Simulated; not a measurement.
# Polarisability and absorbance of two-dimensional SrH2O2 (model structure), part 3 of 3

Aim: how much light one layer of SrH2O2 (model structure) absorbs, and at which energies. The structure is a model built here, which may or may not match a known phase.

DFT, PBE, plane-wave PAW, default files, scalar-relativistic, independent-particle optical response without local fields.

So far. Step 3 (Ground state and bands): There is a gap, 3.72 eV on the path, so no carriers' term is needed.

### 5. Static response with local fields

Perturbation theory gives the static response with local fields and the functional's kernel, and it needs no empty bands.

This step: DFT, PBE, plane-wave PAW, default files, scalar-relativistic, static field response by perturbation theory with local fields.

Input file input.yaml:

```yaml
crystal:
  lattice:
    - [3.9118354092, -0.0253062098, 0.0]
    - [1.9789580308, 3.3744365137, 0.0]
    - [0.0, 0.0, 19.3]
  atoms:
    - { symbol: Sr, position: [0.2950910028, 0.3663323572, 0.5] }
    - { symbol: O, position: [-0.0382369743, 0.0330451949, 0.561260097] }
    - { symbol: O, position: [0.6283781651, 0.6996603343, 0.438739903] }
    - { symbol: H, position: [0.9617930778, 0.0330507313, 0.6114071465] }
    - { symbol: H, position: [0.6283726287, 0.6996302822, 0.3885928535] }
  periodic: [true, true, false]
kpoints:
  mp_grid: { grid: [8, 8, 1] }
scf:
  occupations: { method: fixed }
hamiltonian:
  xc: pbe
  pseudopotentials: { kind: paw }
dielectric: {}
```

The run is started by

```sh
$ dft run input.yaml --threads 4 --pin off --max-ram 8192MiB --backend cpu --events-out ev --progress --plain --runs-dir out
```

Numbers of over 12 decimals in the logs are rounded to 6 here.

What it wrote:

```text
[...]
Warning: crystal.symmetry: narrowed to the stabiliser of the run's FFT grids — unitary ops 2 → 1. A dielectric: run reduces its k-points by its symmetry operations and, unless it solves one direction alone, fills in the field directions that it does not solve by them, which is exact only for operations that map its FFT grids onto themselves: under any other, a row that it fills in would bear another direction's share of the grids' error, or an atom's Born charges a like atom's. Excluded: 1 operation. The run can therefore solve more perturbations, solve them on more k-points, or both, and cost more. [rest of the remark cut]
[...]
Crystal: 5 atoms, lattice volume = 429.319 Å³
Basis set: ecut = 420 eV, 8473 PW (Γ), exchange–correlation on 54×54×450 points (8 copies of the dense FFT grid, shifted against one another)
Bands: 17, of which v1, the nominal top of the filled ones, is band 12 counted from 1 (11 counted from 0)
Symmetry: 2 space group operations
k-points: 34 of 64 (irreducible under 1 space group operation, time reversal used)
[...]
SCF iter   1: F=—  HF=-4714.989040 eV  |F-HF|=—  |Δ(HF+E_count)|=         —  Δρ=1.21e-3  dr2=4.66e-3  ethr=1.77e-3  ⟨swp⟩=6.2  Hψ=3420  notcnv=0  defer=103
[...]
SCF iter   9: F=-4714.988961 eV  HF=-4714.988961 eV  |F-HF|=1.55e-11  |Δ(HF+E_count)|=  2.82e-11  Δρ=5.42e-8  dr2=2.49e-11  ethr=1.00e-12  ⟨swp⟩=17.1  Hψ=4264  notcnv=0
SCF 1 converged in 9 iterations: F = -4714.988961 eV  dr2 = 2.49e-11
[...]
DFPT response loops at Γ: preconditioner auto → none (the input reference at scf.mixing.eps_inf says where Resta's filter doesn't serve); β = 0.50; Broyden in place of MSR1
SCF converged after 9 iterations
Free energy (F): -4714.988961 eV
[...]
Internal energy: -4714.988961 eV  (E = F + TS)
E sigma→0 (E₀):  -4714.988961 eV
Fermi energy:    -5.001981 eV
[...]
--- Band table (eV; the first three rows and the last of 34) ---
  k-point 0: bands = [... 8 lower, -5.8971, -5.8964, -5.0026, -5.0020, -1.2847 (-1.2847°), -0.8402 (-0.8402°), 0.2013, 0.2703, ... 1 higher]
  k-point 1: bands = [... 8 lower, -5.8476, -5.8000, -5.2062, -5.0413, -1.0105 (-1.0105°), -0.6686 (-0.6687°), 0.4142, 0.4708, ... 1 higher]
  k-point 2: bands = [... 8 lower, -5.7367, -5.6340, -5.6078, -5.1249, -0.3236 (-0.3236°), -0.1347 (-0.1347°), 1.0389, 1.0754, ... 1 higher]
  k-point 33: bands = [... 8 lower, -6.1529, -5.6204, -5.4172, -5.1980, 1.5376 (1.5376°), 1.7310 (1.7310°), 1.7834 (1.7834°), 2.0356, ... 1 higher]
  ° read free of the cell's end (the report's vacuum.weakly_bound_levels)
--- Dielectric response (ions clamped): 3 representative field directions + reference, on 34 of 64 k-points (Σ response iterations 24) ---
  ε∞ (high-frequency dielectric tensor):
        1.248937     0.000012     0.000005
        0.000012     1.248923     0.000003
        0.000005     0.000003     1.098354
  α∞ (the layer's polarisability for a field applied outside it; Å, Gaussian; ε∞ is over the cell's 32.401 Å):
        0.641850     0.000030     0.000012
        0.000030     0.641814     0.000007
        0.000012     0.000007     0.253592
  Born effective charges Z* (e; rows j = field, columns β = displacement):
    site 0:
         2.48047    0.00012    0.00018
         0.00012    2.48033    0.00010
         0.00015    0.00009    0.82950
    site 1:
        -1.52475   -0.00001   -0.00008
        -0.00001   -1.52466   -0.00004
        -0.00006   -0.00003   -0.44151
    site 2:
        -1.52470   -0.00005   -0.00008
        -0.00005   -1.52472   -0.00005
        -0.00006   -0.00004   -0.44151
    site 3:
         0.28448   -0.00003   -0.00002
        -0.00003    0.28452    0.00001
        -0.00002   -0.00000    0.02676
    site 4:
         0.28449   -0.00003    0.00000
        -0.00003    0.28452   -0.00002
        -0.00001   -0.00002    0.02676
  Z* charge neutrality: 1.740e-5 e pre-enforcement
  k-mesh period / interband length: 31.3 Å / 1.08 Å = 28.92 at k = (0.0000, 0.0000, 0.0000), direct gap 3.717 eV — 14 or more, which is no proof of convergence; an axis of the mesh has one division: compare the results on two meshes, or along an axis of vacuum in a longer cell
```

Elapsed: 20 s, on 4 threads of Intel Xeon 6975P-C (Granite Rapids), shared host; peak memory 1.3 GiB.

Numbers from this step:

| Quantity | Value |
| --- | --- |
| static polarisability along x | 0.6418 Å |

Polarisability per area with local fields (Å):

```
0.6418 0.0000 0.0000
0.0000 0.6418 0.0000
0.0000 0.0000 0.2536
```

Diagonal elements. Born, by row:

```
atom  Z*xx (e)  Z*yy (e)  Z*zz (e)
 Sr1      2.48      2.48      0.83
  O2    -1.525    -1.525    -0.442
  O3    -1.525    -1.525    -0.442
  H4     0.284     0.285     0.027
  H5     0.284     0.285     0.027
```

The principal values of the polarisability per area with local fields are 0.2536, 0.6418 and 0.6418 Å.

### 6. Results

| Property | Result |
| --- | --- |
| gap on the path | 3.72 eV |
| least direct gap on the path | 3.72 eV |
| static polarisability along x | 0.678 Å |
| onset (0.5 % absorbance, or the direct gap if higher) | 3.72 eV |
| strongest absorbance peak | 11.6 eV |
| peak absorbance | 10.0 % |
| static polarisability along x (static response with local fields) | 0.642 Å |

**Reading.** At this level (PBE, independent particles) the SrH2O2 sheet has a static in-plane polarisability of 0.68 Å (0.64 Å with local fields) and absorbs 0.0 % of green light at normal incidence. The gap on the path is direct, 3.72 eV. In the base run the highest peak of the absorbance is 10.0 % of normally incident light, at 11.56 eV (E ∥ x, up to 15 eV). With local fields and the functional's kernel the static response is 0.642 against 0.678 for independent particles (-5 %). In the base spectrum excitons and phonon-assisted transitions are missing, and so are local fields; PBE gaps are as a rule too small, which pulls the onset down and the polarisability up. In the base run ε includes the program's bounded estimate of what the bands above those summed add. In the base run the cell is 19.3 Å high, and the in-plane polarisability is (ε − 1) times that height over 4π; a run in another cell uses its own height.

[Logs are printed without paths, hosts, clocks, repeated set-up lines and the standing remarks that a program may print on its own settings, such as how far it seeks lower states.]

[Hosts, paths, dates, database ids (printed as entryN), source tags and the programs' standing remarks are cut or masked in the printed files.]
